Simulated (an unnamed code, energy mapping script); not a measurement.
# Spin model of NiI2 from collinear orders, part 2 of 2

How strongly do the moments of NiI2 couple under LDA+U (6 eV)? The plan is to run several orders and fit a Heisenberg model.

LDA with U = 6 eV on Ni d, ortho-atomic projectors; plane waves, U on orthogonalised atomic orbitals unless named otherwise, collinear spin, no spin–orbit coupling.

So far. Step 9 (Order 7: parallel, cell D of 6 atoms): The run ends ferromagnetic. For each magnetic atom its energy differs from the parallel run of the first cell by -0.06 meV, an error that one common reference would have brought in. Step 10 (Compensated +− start in cell D (6 atoms)): The run ends antiferromagnetic, 6.89 meV a magnetic atom below the parallel order of its cell.

The database entry behind the starting cell differs from later determinations by our own check (an axis about 0.9 % short against later determinations), so it need not match the best structure at ambient conditions.

**11. Parallel start in cell E (9 atoms)**

input.yaml

```yaml
crystal:
  lattice:
    - [1.946, -3.370570872, 0.0]
    - [-3.892, 0.0, 0.0]
    - [0.0, 0.0, -19.634000001]
  atoms:
    - { symbol: Ni, position: [0.666666667, 0.333333333, 0.666666667], spin: 2.0 }
    - { symbol: Ni, position: [0.333333333, 0.666666667, 0.333333333], spin: 2.0 }
    - { symbol: Ni, position: [0.0, 0.0, 0.0], spin: 2.0 }
    - { symbol: I, position: [0.666666667, 0.333333333, 0.416666667] }
    - { symbol: I, position: [0.333333333, 0.666666667, 0.083333333] }
    - { symbol: I, position: [0.0, 0.0, 0.75] }
    - { symbol: I, position: [0.666666667, 0.333333333, 0.916666667] }
    - { symbol: I, position: [0.333333333, 0.666666667, 0.583333333] }
    - { symbol: I, position: [0.0, 0.0, 0.25] }
magnetization:
  spin_polarized: true
kpoints:
  mp_grid: { grid: [8, 8, 2] }
hamiltonian:
  xc: lda
  hubbard:
    sites:
      - { species: Ni, l: d, u_eff: 6.0 }
      - { site: 0, l: d, u_eff: 6.0, starting_ns: [{ spin: up, occupation_matrix: ni1_major }, { spin: down, occupation_matrix: ni1_minor }] }
      - { site: 1, l: d, u_eff: 6.0, starting_ns: [{ spin: up, occupation_matrix: ni1_major }, { spin: down, occupation_matrix: ni1_minor }] }
      - { site: 2, l: d, u_eff: 6.0, starting_ns: [{ spin: up, occupation_matrix: ni1_major }, { spin: down, occupation_matrix: ni1_minor }] }
    projectors: ortho-atomic
    occupation_matrices:
      ni1_major:
        matrix:
          - [0.996, 0.0, 0.0, 0.0, 0.0]
          - [0.0, 0.997, 0.0, 0.0, 0.0]
          - [0.0, 0.0, 0.997, 0.0, 0.0]
          - [0.0, 0.0, 0.0, 0.996, 0.0]
          - [0.0, 0.0, 0.0, 0.0, 0.996]
      ni1_minor:
        matrix:
          - [0.993, 0.0, 0.0, 0.0, 0.0]
          - [0.0, 0.525, 0.0, 0.0, 0.312]
          - [0.0, 0.0, 0.525, 0.312, 0.0]
          - [0.0, 0.0, 0.312, 0.784, 0.0]
          - [0.0, 0.312, 0.0, 0.0, 0.784]
scf:
  occupations: { method: fermi_dirac, width: 0.05 }
output:
  eigenvalues: true
```

The run is started by

```console
$ dft run input.yaml --threads 4 --pin off --max-ram 8192MiB --backend cpu --events-out ev --progress --plain --runs-dir out
```

The job ended after 31 s (4 threads of Arm Neoverse V1, shared host; peak memory 1.3 GiB).

The run ends ferromagnetic. For each magnetic atom its energy differs from the parallel run of the first cell by -0.05 meV, an error that one common reference would have brought in.

**12. Order 10: uncompensated ++−, cell E of 9 atoms**

This order reverses 0 of the 6 neighbours at 3.89 Å, 0 of the 6 neighbours at 6.74 Å and 4 of the 6 neighbours at 6.92 Å, counted for an average magnetic atom.

Changes to input.yaml since step 11:

```diff
@@ -8,3 +8,3 @@
     - { symbol: Ni, position: [0.333333333, 0.666666667, 0.333333333], spin: 2.0 }
-    - { symbol: Ni, position: [0.0, 0.0, 0.0], spin: 2.0 }
+    - { symbol: Ni, position: [0.0, 0.0, 0.0], spin: -2.0 }
     - { symbol: I, position: [0.666666667, 0.333333333, 0.416666667] }
@@ -26,3 +26,3 @@
       - { site: 1, l: d, u_eff: 6.0, starting_ns: [{ spin: up, occupation_matrix: ni1_major }, { spin: down, occupation_matrix: ni1_minor }] }
-      - { site: 2, l: d, u_eff: 6.0, starting_ns: [{ spin: up, occupation_matrix: ni1_major }, { spin: down, occupation_matrix: ni1_minor }] }
+      - { site: 2, l: d, u_eff: 6.0, starting_ns: [{ spin: up, occupation_matrix: ni1_minor }, { spin: down, occupation_matrix: ni1_major }] }
     projectors: ortho-atomic
```

Run time: 26 s. Hardware: 4 threads; peak memory 1.4 GiB.

The run ends ferrimagnetic, 13.58 meV a magnetic atom below the parallel order of its cell.

**13. The fit**

Each energy difference is a sum of couplings weighted by the pairs that the order reverses. A few near shells are fitted to the differences by least squares. Energies are those extrapolated to zero occupation width, not the free energies F.

Energies from the parallel order of the same cell:

```
                      order  atoms  energy (meV a magnetic atom)  moments (μB)  moments kept as typed  opposed neighbours at 3.89, 6.74, 6.92 Å
         parallel in cell A      6                          0.00          1.43                    yes                                   0, 0, 0
   compensated +− in cell A      6                          5.89          1.43                    yes                                   4, 4, 4
         parallel in cell B      9                          0.00          1.43                    yes                                   0, 0, 0
uncompensated ++− in cell B      9                        -12.78  1.40 to 1.41                    yes                                4, 0, 2.67
         parallel in cell C      6                          0.00          1.43                    yes                                   0, 0, 0
   compensated +− in cell C      6                        -20.05          1.41                    yes                                   0, 0, 6
         parallel in cell D      6                          0.00          1.43                    yes                                   0, 0, 0
   compensated +− in cell D      6                         -6.89          1.41                    yes                                   4, 4, 2
         parallel in cell E      9                          0.00          1.43                    yes                                   0, 0, 0
uncompensated ++− in cell E      9                        -13.58  1.41 to 1.42                    yes                                   0, 0, 4
```

The Heisenberg fit (each pair counts twice, positive J is ferromagnetic):

```
 pair  distance (Å)  neighbours  J (meV)
Ni–Ni          3.89           6   -0.478
Ni–Ni          6.74           6     1.67
Ni–Ni          6.92           6   -0.460
Ni–Ni          7.94           6    -1.22
```

These orders cannot tell some unfitted shells from fitted ones: the value at 3.89 Å holds J(3.89) + J(7.78), the value at 6.74 Å holds J(6.74) − J(7.78) and the value at 6.92 Å holds J(6.92) + 2 J(8.84); other unfitted shells add to the values wholly or in part. No temperature is drawn.

The script's first fit left out a shell that the energies need; these couplings were computed anew from the same energies.

**14. Comparison**

The first set of orders, under PBE+U (6 eV), took 22 min of CPU time summed over its finished orders (seed run apart), these 25 min.

```
        quantity  this set  first set
J at 3.89 Å, meV    -0.478     0.0778
J at 6.74 Å, meV      1.67       1.09
J at 6.92 Å, meV    -0.460     -0.273
J at 7.94 Å, meV     -1.22     -0.759
```

The coupling that led in the first set goes from 1.09 to 1.67 meV.

**15. Results**

```
lowest order tried                                              : compensated +− in cell C
largest fitted value (a combination of shells), Ni–Ni at 6.74 Å : 1.67 meV
```

What this shows: Of the orders tried, NiI2 prefers the order “compensated +− in cell C” under LDA+U (6 eV), with 0 of 6 neighbours at 3.89 Å, 0 of 6 neighbours at 6.74 Å and 6 of 6 neighbours at 6.92 Å opposed. The coupling at 6.74 Å is 1.5 times that of the first set, at 1.1 times the CPU time. The largest fitted value is 1.7 meV, at 6.74 Å. It is a combination of shells that these orders cannot split, so neither its size nor its sign can be laid on that pair alone. The orders also reverse pairs at 7.78 and 8.84 Å, which are not fitted, so the fitted values hold their part too. The 5 differences hold only 4 independent equations for a pair model, so the fit of 4 couplings has none to spare and its small miss tests the pair form alone. In the fitted orders moments change by up to 1.9 % against the parallel run of the same cell, so their size stays put. With a near shell that the orders cannot separate, no temperature is given.

[Logs and program files are shortened in this print: banners, set-up blocks, solver, clock and traceback lines can be left out without a mark of their own.]

[Logs are printed without paths, hosts, clocks, repeated set-up lines and the standing remarks that a program may print on its own settings, such as how far it seeks lower states.]

[Hosts, paths, dates, database ids (printed as entryN), source tags and the programs' standing remarks are cut or masked in the printed files.]

[Where a cell is said to come from a database of computed structures, the database is the Materials Project.]
